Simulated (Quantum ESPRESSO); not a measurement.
# PbS (Galena): converging a phonon run, part 4 of 7

Wanted: convergence of the phonon frequencies of PbS (Galena).

Quantum ESPRESSO 7.5; DFT LDA, scalar-relativistic, plane waves, PseudoDojo norm-conserving pseudopotentials.

So far. Step 18 (The series together: ecutwfc): The optical modes lie up to 32.0 cm⁻¹ from the reference run of the series, and 0.03 cm⁻¹ in the run next to it. These are the frequencies of ph.x before the sum rule. Step 29 (Zone-centre response, k mesh 12×12×12): The highest optical mode lies at 69.4 cm⁻¹, +83.5 from the run before. The relaxed cell has a = 5.846 Å (conventional setting).

The database entry behind the starting cell differs from later determinations by our own check (about 0.1 % short), so it need not match the best structure at ambient conditions.

## 31. Linear response at Γ, k mesh 16×16×16

It starts from a fresh copy of the ground state of step 30.

The input, ph.in:

```
phonons
&inputph
   prefix = 'x'
   outdir = './tmp'
   fildyn = 's.dyn'
   tr2_ph = 1.0d-18
   alpha_mix(1) = 0.4
   nmix_ph = 8
/
0.000000000000 0.000000000000 0.000000000000
```

Run with:

```sh
> OMP_NUM_THREADS=1 mpirun -n 8 ph.x -nk 8 -in ph.in > ph.out
```

What it wrote:

```text
[banners, grids, parts of the stress and lines that vanish by symmetry left out]
[banner, memory and clock lines left out]
Program PHONON v.7.5

[...]
Exchange-correlation= PW
                           (   1   4   0   0   0   0   0)
[...]
kinetic-energy cut-off    =      56.0000  Ry
     charge density cut-off    =     224.0000  Ry
     convergence threshold     =      1.0E-18
[...]
Exchange-correlation= PW
                           (   1   4   0   0   0   0   0)
[...]
q = (   0.0000000   0.0000000   0.0000000 )
     49 Sym.Ops. (with q -> -q+G )
     G cutoff =  692.5806  (  19195 G-vectors)     FFT grid: ( 40, 40, 40)
     number of k points=   145  Gaussian smearing, width (Ry)=  0.0020
[...]
Mode symmetry, O_h (m-3m)  point group:
[...]
Representation #   1 modes #   1   2   3
[...]
End of self-consistent calculation
     Convergence has been achieved
     Representation #   2 modes #   4   5   6
[...]
End of self-consistent calculation
     Convergence has been achieved
[...]
q = (    0.000000000   0.000000000   0.000000000 )
[...]
freq (    1) =      -0.044533 [THz] =      -1.485460 [cm-1]
     freq (    2) =      -0.044533 [THz] =      -1.485460 [cm-1]
     freq (    3) =      -0.044533 [THz] =      -1.485460 [cm-1]
     freq (    4) =       2.311790 [THz] =      77.113009 [cm-1]
     freq (    5) =       2.311790 [THz] =      77.113009 [cm-1]
     freq (    6) =       2.311790 [THz] =      77.113009 [cm-1]
[...]
Mode symmetry, O_h (m-3m)  point group:
     freq (   1-   3) =         -1.5  [cm-1]   --> T_1u G_15  G_4- I
     freq (   4-   6) =         77.1  [cm-1]   --> T_1u G_15  G_4- I
```

The job ended after 2.6 min (8 MPI ranks of Arm Neoverse V2, shared host).

The highest optical mode lies at 77.1 cm⁻¹, +7.8 from the run before.

## 32. The series together: k divisions

No sum rule. Series, by row:

| k divisions (longest) | mode 1 (cm⁻¹) | mode 2 (cm⁻¹) | mode 3 (cm⁻¹) | mode 4 (cm⁻¹) | mode 5 (cm⁻¹) | mode 6 (cm⁻¹) | pressure (GPa) | CPU time (s) |
| --- | --- | --- | --- | --- | --- | --- | --- | --- |
| 2 | -430.1 | -430.1 | -430.1 | -0.99 | -0.99 | -0.99 | 2.73 | 77.9 |
| 3 | 1.09 | 1.09 | 1.09 | 54.25 | 54.25 | 54.25 | -1.29 | 75.7 |
| 4 | -209.7 | -209.7 | -209.7 | -1.19 | -1.19 | -1.19 | 0.06 | 114.9 |
| 6 | -98.07 | -98.07 | -98.07 | 0.42 | 0.42 | 0.42 | -0.06 | 194.1 |
| 8 | -14.17 | -14.17 | -14.17 | -0.77 | -0.77 | -0.77 | -0.02 | 328.5 |
| 12 | -1.28 | -1.28 | -1.28 | 69.36 | 69.36 | 69.36 | -0.01 | 682.2 |
| 16 | -1.49 | -1.49 | -1.49 | 77.11 | 77.11 | 77.11 | -0.01 | 1357 |

Shifts of the modes along the series. Table of frequency less that of the tightest run, optical mode 1 by k divisions:

| k divisions | frequency less that of the tightest run, optical mode 1 (cm⁻¹) |
| --- | --- |
| 2.00 | -507 |
| 3.00 | -22.9 |
| 4.00 | -287 |
| 6.00 | -175 |
| 8.00 | -91.3 |
| 12.00 | -7.75 |
| 16.00 | 0 |

The loosest runs are far off; in its optical modes the run next to the reference lies 7.75 cm⁻¹ from it.

## 33. Ground state, ecutrho 224 Ry

The input, scf.in:

```
&control
   calculation = 'scf'
   prefix = 'x'
   outdir = './tmp'
   pseudo_dir = './pseudo'
   tprnfor = .true.
   tstress = .true.
/
&system
   ibrav = 2
   celldm(1) = 11.04818726
   nat = 2
   ntyp = 2
   ecutwfc = 56.0
   occupations = 'smearing'
   smearing = 'gaussian'
   degauss = 0.002
/
&electrons
   conv_thr = 1.0d-12
   mixing_beta = 0.7
   electron_maxstep = 100
/
ATOMIC_SPECIES
 Pb    207.2000  Pb.upf
 S      32.0600  S.upf
ATOMIC_POSITIONS crystal
 Pb     0.000000000   0.000000000   0.000000000
 S      0.500000000   0.500000000   0.500000000
K_POINTS automatic
 12 12 12 0 0 0
```

Run with:

```sh
> OMP_NUM_THREADS=1 mpirun -n 8 pw.x -nk 8 -in scf.in > scf.out
```

What it wrote:

```text
[banners, grids, parts of the stress and lines that vanish by symmetry left out]
[banner, memory and clock lines left out]
Program PWSCF v.7.5

[...]
kinetic-energy cutoff     =      56.0000  Ry
     charge density cutoff     =     224.0000  Ry
     scf convergence threshold =      1.0E-12
[...]
Exchange-correlation= SLA  PW   NOGX NOGC
                           (   1   4   0   0   0   0   0)
[...]
48 Sym. Ops., with inversion, found
[...]
number of k points=    72  Gaussian smearing, width (Ry)=  0.0020
[...]
End of self-consistent calculation
[...]
the Fermi energy is     9.1721 ev
!    total energy              =    -162.71784847 Ry
[...]
convergence has been achieved in  11 iterations
[...]
atom    1 type  1   force =     0.00000000    0.00000000    0.00000000
     atom    2 type  2   force =     0.00000000    0.00000000    0.00000000
     Total force =     0.000000     Total SCF correction =     0.000000
[...]
total   stress  (Ry/bohr**3)                   (kbar)     P=       -0.05
[...]
XML data file, charge density, pseudopotentials, collected wavefunctions
```

Elapsed: 6.2 s, on 8 MPI ranks; 49 s of CPU time.

## 34. Zone-centre response, ecutrho 224 Ry

The density cutoff sets the real-space grid. Four times the wave cutoff is exact for the density of norm-conserving files; finer grids help exchange and correlation, core corrections and augmentation charges.

It starts from a fresh copy of the ground state of step 33.

ph.in is that of step 31.

Run with:

```sh
> OMP_NUM_THREADS=1 mpirun -n 8 ph.x -nk 8 -in ph.in > ph.out
```

What it wrote:

```text
[banners, grids, parts of the stress and lines that vanish by symmetry left out]
[banner, memory and clock lines left out]
Program PHONON v.7.5

[...]
Exchange-correlation= PW
                           (   1   4   0   0   0   0   0)
[...]
kinetic-energy cut-off    =      56.0000  Ry
     charge density cut-off    =     224.0000  Ry
     convergence threshold     =      1.0E-18
[...]
Exchange-correlation= PW
                           (   1   4   0   0   0   0   0)
[...]
q = (   0.0000000   0.0000000   0.0000000 )
     49 Sym.Ops. (with q -> -q+G )
     G cutoff =  692.5806  (  19195 G-vectors)     FFT grid: ( 40, 40, 40)
     number of k points=    72  Gaussian smearing, width (Ry)=  0.0020
[...]
Mode symmetry, O_h (m-3m)  point group:
[...]
Representation #   1 modes #   1   2   3
[...]
End of self-consistent calculation
     Convergence has been achieved
     Representation #   2 modes #   4   5   6
[...]
End of self-consistent calculation
     Convergence has been achieved
[...]
q = (    0.000000000   0.000000000   0.000000000 )
[...]
freq (    1) =      -0.038277 [THz] =      -1.276771 [cm-1]
     freq (    2) =      -0.038277 [THz] =      -1.276771 [cm-1]
     freq (    3) =      -0.038277 [THz] =      -1.276771 [cm-1]
     freq (    4) =       2.079441 [THz] =      69.362676 [cm-1]
     freq (    5) =       2.079441 [THz] =      69.362676 [cm-1]
     freq (    6) =       2.079441 [THz] =      69.362676 [cm-1]
[...]
Mode symmetry, O_h (m-3m)  point group:
     freq (   1-   3) =         -1.3  [cm-1]   --> T_1u G_15  G_4- I
     freq (   4-   6) =         69.4  [cm-1]   --> T_1u G_15  G_4- I
```

Run time: 80 s. Hardware: 8 MPI ranks.

The highest optical mode lies at 69.4 cm⁻¹.

## 35. Self-consistent run for the response, ecutrho 336 Ry

scf.in, as its differences from that of step 33:

```diff
@@ -14,2 +14,3 @@
    ecutwfc = 56.0
+   ecutrho = 336.0
    occupations = 'smearing'
```

Run with:

```sh
> OMP_NUM_THREADS=1 mpirun -n 8 pw.x -nk 8 -in scf.in > scf.out
```

What it wrote:

```text
[banners, grids, parts of the stress and lines that vanish by symmetry left out]
[banner, memory and clock lines left out]
Program PWSCF v.7.5

[...]
kinetic-energy cutoff     =      56.0000  Ry
     charge density cutoff     =     336.0000  Ry
     scf convergence threshold =      1.0E-12
[...]
Exchange-correlation= SLA  PW   NOGX NOGC
                           (   1   4   0   0   0   0   0)
[...]
48 Sym. Ops., with inversion, found
[...]
number of k points=    72  Gaussian smearing, width (Ry)=  0.0020
[...]
End of self-consistent calculation
[...]
the Fermi energy is     9.1721 ev
!    total energy              =    -162.71784842 Ry
[...]
convergence has been achieved in  11 iterations
[...]
atom    1 type  1   force =    -0.00000000   -0.00000000   -0.00000000
     atom    2 type  2   force =    -0.00000000   -0.00000000    0.00000000
     Total force =     0.000000     Total SCF correction =     0.000000
[...]
total   stress  (Ry/bohr**3)                   (kbar)     P=       -0.05
[...]
XML data file, charge density, pseudopotentials, collected wavefunctions
```

Elapsed: 6.6 s, on 8 MPI ranks; 52 s of CPU time.

## 36. Zone-centre response, ecutrho 336 Ry

It starts from a fresh copy of the ground state of step 35.

ph.in is that of step 34.

Run with:

```sh
> OMP_NUM_THREADS=1 mpirun -n 8 ph.x -nk 8 -in ph.in > ph.out
```

What it wrote:

```text
[banners, grids, parts of the stress and lines that vanish by symmetry left out]
[banner, memory and clock lines left out]
Program PHONON v.7.5

[...]
Exchange-correlation= PW
                           (   1   4   0   0   0   0   0)
[...]
kinetic-energy cut-off    =      56.0000  Ry
     charge density cut-off    =     336.0000  Ry
     convergence threshold     =      1.0E-18
[...]
Exchange-correlation= PW
                           (   1   4   0   0   0   0   0)
[...]
q = (   0.0000000   0.0000000   0.0000000 )
     49 Sym.Ops. (with q -> -q+G )
     G cutoff = 1038.8709  (  35053 G-vectors)     FFT grid: ( 45, 45, 45)
     G cutoff =  692.5806  (  19195 G-vectors)  smooth grid: ( 40, 40, 40)
     number of k points=    72  Gaussian smearing, width (Ry)=  0.0020
[...]
Mode symmetry, O_h (m-3m)  point group:
[...]
Representation #   1 modes #   1   2   3
[...]
End of self-consistent calculation
     Convergence has been achieved
     Representation #   2 modes #   4   5   6
[...]
End of self-consistent calculation
     Convergence has been achieved
[...]
q = (    0.000000000   0.000000000   0.000000000 )
[...]
freq (    1) =      -0.038291 [THz] =      -1.277241 [cm-1]
     freq (    2) =      -0.038291 [THz] =      -1.277241 [cm-1]
     freq (    3) =      -0.038291 [THz] =      -1.277241 [cm-1]
     freq (    4) =       2.079441 [THz] =      69.362693 [cm-1]
     freq (    5) =       2.079441 [THz] =      69.362693 [cm-1]
     freq (    6) =       2.079441 [THz] =      69.362693 [cm-1]
[...]
Mode symmetry, O_h (m-3m)  point group:
     freq (   1-   3) =         -1.3  [cm-1]   --> T_1u G_15  G_4- I
     freq (   4-   6) =         69.4  [cm-1]   --> T_1u G_15  G_4- I
```

Run time: 84 s. Hardware: 8 MPI ranks; 11 min of CPU time.

The highest optical mode lies at 69.4 cm⁻¹, +0.0 from the run before.

## 37. Ground state, ecutrho 448 Ry

scf.in, as its differences from that of step 35:

```diff
@@ -14,3 +14,3 @@
    ecutwfc = 56.0
-   ecutrho = 336.0
+   ecutrho = 448.0
    occupations = 'smearing'
```

Run with:

```sh
> OMP_NUM_THREADS=1 mpirun -n 8 pw.x -nk 8 -in scf.in > scf.out
```

What it wrote:

```text
[banners, grids, parts of the stress and lines that vanish by symmetry left out]
[banner, memory and clock lines left out]
Program PWSCF v.7.5

[...]
kinetic-energy cutoff     =      56.0000  Ry
     charge density cutoff     =     448.0000  Ry
     scf convergence threshold =      1.0E-12
[...]
Exchange-correlation= SLA  PW   NOGX NOGC
                           (   1   4   0   0   0   0   0)
[...]
48 Sym. Ops., with inversion, found
[...]
number of k points=    72  Gaussian smearing, width (Ry)=  0.0020
[...]
End of self-consistent calculation
[...]
the Fermi energy is     9.1721 ev
!    total energy              =    -162.71784842 Ry
[...]
convergence has been achieved in  11 iterations
[...]
atom    1 type  1   force =     0.00000000    0.00000000    0.00000000
     atom    2 type  2   force =    -0.00000000    0.00000000   -0.00000000
     Total force =     0.000000     Total SCF correction =     0.000000
[...]
total   stress  (Ry/bohr**3)                   (kbar)     P=       -0.05
[...]
XML data file, charge density, pseudopotentials, collected wavefunctions
```

Run time: 6.6 s. Hardware: 8 MPI ranks.

## 38. Zone-centre response, ecutrho 448 Ry

It starts from a fresh copy of the ground state of step 37.

ph.in is that of step 36.

Run with:

```sh
> OMP_NUM_THREADS=1 mpirun -n 8 ph.x -nk 8 -in ph.in > ph.out
```

What it wrote:

```text
[banners, grids, parts of the stress and lines that vanish by symmetry left out]
[banner, memory and clock lines left out]
Program PHONON v.7.5

[...]
Exchange-correlation= PW
                           (   1   4   0   0   0   0   0)
[...]
kinetic-energy cut-off    =      56.0000  Ry
     charge density cut-off    =     448.0000  Ry
     convergence threshold     =      1.0E-18
[...]
Exchange-correlation= PW
                           (   1   4   0   0   0   0   0)
[...]
q = (   0.0000000   0.0000000   0.0000000 )
     49 Sym.Ops. (with q -> -q+G )
     G cutoff = 1385.1612  (  54097 G-vectors)     FFT grid: ( 54, 54, 54)
     G cutoff =  692.5806  (  19195 G-vectors)  smooth grid: ( 40, 40, 40)
     number of k points=    72  Gaussian smearing, width (Ry)=  0.0020
[...]
Mode symmetry, O_h (m-3m)  point group:
[...]
Representation #   1 modes #   1   2   3
[...]
End of self-consistent calculation
     Convergence has been achieved
     Representation #   2 modes #   4   5   6
[...]
End of self-consistent calculation
     Convergence has been achieved
[...]
q = (    0.000000000   0.000000000   0.000000000 )
[...]
freq (    1) =      -0.042084 [THz] =      -1.403771 [cm-1]
     freq (    2) =      -0.042084 [THz] =      -1.403771 [cm-1]
     freq (    3) =      -0.042084 [THz] =      -1.403771 [cm-1]
     freq (    4) =       2.079488 [THz] =      69.364260 [cm-1]
     freq (    5) =       2.079488 [THz] =      69.364260 [cm-1]
     freq (    6) =       2.079488 [THz] =      69.364260 [cm-1]
[...]
Mode symmetry, O_h (m-3m)  point group:
     freq (   1-   3) =         -1.4  [cm-1]   --> T_1u G_15  G_4- I
     freq (   4-   6) =         69.4  [cm-1]   --> T_1u G_15  G_4- I
```

The job ended after 85 s (8 MPI ranks).

The highest optical mode lies at 69.4 cm⁻¹, +0.0 from the run before.

## 39. Self-consistent run for the response, ecutrho 560 Ry

scf.in, as its differences from that of step 37:

```diff
@@ -14,3 +14,3 @@
    ecutwfc = 56.0
-   ecutrho = 448.0
+   ecutrho = 560.0
    occupations = 'smearing'
```

Run with:

```sh
> OMP_NUM_THREADS=1 mpirun -n 8 pw.x -nk 8 -in scf.in > scf.out
```

What it wrote:

```text
[banners, grids, parts of the stress and lines that vanish by symmetry left out]
[banner, memory and clock lines left out]
Program PWSCF v.7.5

[...]
kinetic-energy cutoff     =      56.0000  Ry
     charge density cutoff     =     560.0000  Ry
     scf convergence threshold =      1.0E-12
[...]
Exchange-correlation= SLA  PW   NOGX NOGC
                           (   1   4   0   0   0   0   0)
[...]
48 Sym. Ops., with inversion, found
[...]
number of k points=    72  Gaussian smearing, width (Ry)=  0.0020
[...]
End of self-consistent calculation
[...]
the Fermi energy is     9.1721 ev
!    total energy              =    -162.71784842 Ry
[...]
convergence has been achieved in  11 iterations
[...]
atom    1 type  1   force =     0.00000000    0.00000000   -0.00000000
     atom    2 type  2   force =     0.00000000   -0.00000000    0.00000000
     Total force =     0.000000     Total SCF correction =     0.000000
[...]
total   stress  (Ry/bohr**3)                   (kbar)     P=       -0.05
[...]
XML data file, charge density, pseudopotentials, collected wavefunctions
```

The job ended after 6.7 s (8 MPI ranks).

## 40. Linear response at Γ, ecutrho 560 Ry

It starts from a fresh copy of the ground state of step 39.

ph.in is that of step 38.

Run with:

```sh
> OMP_NUM_THREADS=1 mpirun -n 8 ph.x -nk 8 -in ph.in > ph.out
```

What it wrote:

```text
[banners, grids, parts of the stress and lines that vanish by symmetry left out]
[banner, memory and clock lines left out]
Program PHONON v.7.5

[...]
Exchange-correlation= PW
                           (   1   4   0   0   0   0   0)
[...]
kinetic-energy cut-off    =      56.0000  Ry
     charge density cut-off    =     560.0000  Ry
     convergence threshold     =      1.0E-18
[...]
Exchange-correlation= PW
                           (   1   4   0   0   0   0   0)
[...]
q = (   0.0000000   0.0000000   0.0000000 )
     49 Sym.Ops. (with q -> -q+G )
     G cutoff = 1731.4516  (  75313 G-vectors)     FFT grid: ( 60, 60, 60)
     G cutoff =  692.5806  (  19195 G-vectors)  smooth grid: ( 40, 40, 40)
     number of k points=    72  Gaussian smearing, width (Ry)=  0.0020
[...]
Mode symmetry, O_h (m-3m)  point group:
[...]
Representation #   1 modes #   1   2   3
[...]
End of self-consistent calculation
     Convergence has been achieved
     Representation #   2 modes #   4   5   6
[...]
End of self-consistent calculation
     Convergence has been achieved
[...]
q = (    0.000000000   0.000000000   0.000000000 )
[...]
freq (    1) =      -0.042072 [THz] =      -1.403359 [cm-1]
     freq (    2) =      -0.042072 [THz] =      -1.403359 [cm-1]
     freq (    3) =      -0.042072 [THz] =      -1.403359 [cm-1]
     freq (    4) =       2.079488 [THz] =      69.364249 [cm-1]
     freq (    5) =       2.079488 [THz] =      69.364249 [cm-1]
     freq (    6) =       2.079488 [THz] =      69.364249 [cm-1]
[...]
Mode symmetry, O_h (m-3m)  point group:
     freq (   1-   3) =         -1.4  [cm-1]   --> T_1u G_15  G_4- I
     freq (   4-   6) =         69.4  [cm-1]   --> T_1u G_15  G_4- I
```

Elapsed: 91 s, on 8 MPI ranks.

The highest optical mode lies at 69.4 cm⁻¹, +0.0 from the run before.

## 41. Self-consistent run for the response, ecutrho 672 Ry

scf.in, as its differences from that of step 39:

```diff
@@ -14,3 +14,3 @@
    ecutwfc = 56.0
-   ecutrho = 560.0
+   ecutrho = 672.0
    occupations = 'smearing'
```

Run with:

```sh
> OMP_NUM_THREADS=1 mpirun -n 8 pw.x -nk 8 -in scf.in > scf.out
```

What it wrote:

```text
[banners, grids, parts of the stress and lines that vanish by symmetry left out]
[banner, memory and clock lines left out]
Program PWSCF v.7.5

[...]
kinetic-energy cutoff     =      56.0000  Ry
     charge density cutoff     =     672.0000  Ry
     scf convergence threshold =      1.0E-12
[...]
Exchange-correlation= SLA  PW   NOGX NOGC
                           (   1   4   0   0   0   0   0)
[...]
48 Sym. Ops., with inversion, found
[...]
number of k points=    72  Gaussian smearing, width (Ry)=  0.0020
[...]
End of self-consistent calculation
[...]
the Fermi energy is     9.1721 ev
!    total energy              =    -162.71784842 Ry
[...]
convergence has been achieved in  11 iterations
[...]
atom    1 type  1   force =     0.00000000    0.00000000   -0.00000000
     atom    2 type  2   force =     0.00000000    0.00000000    0.00000000
     Total force =     0.000000     Total SCF correction =     0.000000
[...]
total   stress  (Ry/bohr**3)                   (kbar)     P=       -0.05
[...]
XML data file, charge density, pseudopotentials, collected wavefunctions
```

It took 7.3 s on 8 MPI ranks.

## 42. Zone-centre response, ecutrho 672 Ry

It starts from a fresh copy of the ground state of step 41.

ph.in is that of step 40.

Run with:

```sh
> OMP_NUM_THREADS=1 mpirun -n 8 ph.x -nk 8 -in ph.in > ph.out
```

What it wrote:

```text
[banners, grids, parts of the stress and lines that vanish by symmetry left out]
[banner, memory and clock lines left out]
Program PHONON v.7.5

[...]
Exchange-correlation= PW
                           (   1   4   0   0   0   0   0)
[...]
kinetic-energy cut-off    =      56.0000  Ry
     charge density cut-off    =     672.0000  Ry
     convergence threshold     =      1.0E-18
[...]
Exchange-correlation= PW
                           (   1   4   0   0   0   0   0)
[...]
q = (   0.0000000   0.0000000   0.0000000 )
     49 Sym.Ops. (with q -> -q+G )
     G cutoff = 2077.7419  (  99245 G-vectors)     FFT grid: ( 72, 72, 72)
     G cutoff =  692.5806  (  19195 G-vectors)  smooth grid: ( 40, 40, 40)
     number of k points=    72  Gaussian smearing, width (Ry)=  0.0020
[...]
Mode symmetry, O_h (m-3m)  point group:
[...]
Representation #   1 modes #   1   2   3
[...]
End of self-consistent calculation
     Convergence has been achieved
     Representation #   2 modes #   4   5   6
[...]
End of self-consistent calculation
     Convergence has been achieved
[...]
q = (    0.000000000   0.000000000   0.000000000 )
[...]
freq (    1) =      -0.042062 [THz] =      -1.403038 [cm-1]
     freq (    2) =      -0.042062 [THz] =      -1.403038 [cm-1]
     freq (    3) =      -0.042062 [THz] =      -1.403038 [cm-1]
     freq (    4) =       2.079488 [THz] =      69.364245 [cm-1]
     freq (    5) =       2.079488 [THz] =      69.364245 [cm-1]
     freq (    6) =       2.079488 [THz] =      69.364245 [cm-1]
[...]
Mode symmetry, O_h (m-3m)  point group:
     freq (   1-   3) =         -1.4  [cm-1]   --> T_1u G_15  G_4- I
     freq (   4-   6) =         69.4  [cm-1]   --> T_1u G_15  G_4- I
```

Run time: 1.7 min. Hardware: 8 MPI ranks.

The highest optical mode lies at 69.4 cm⁻¹, +0.0 from the run before.

(Continued in part 5 of 7.)

[Host names and launcher messages were left out of these logs when they were recorded.]

[Logs are printed without paths, hosts, clocks, repeated set-up lines and the standing remarks that a program may print on its own settings, such as how far it seeks lower states.]

[Hosts, paths, dates, database ids (printed as entryN), source tags and the programs' standing remarks are cut or masked in the printed files.]
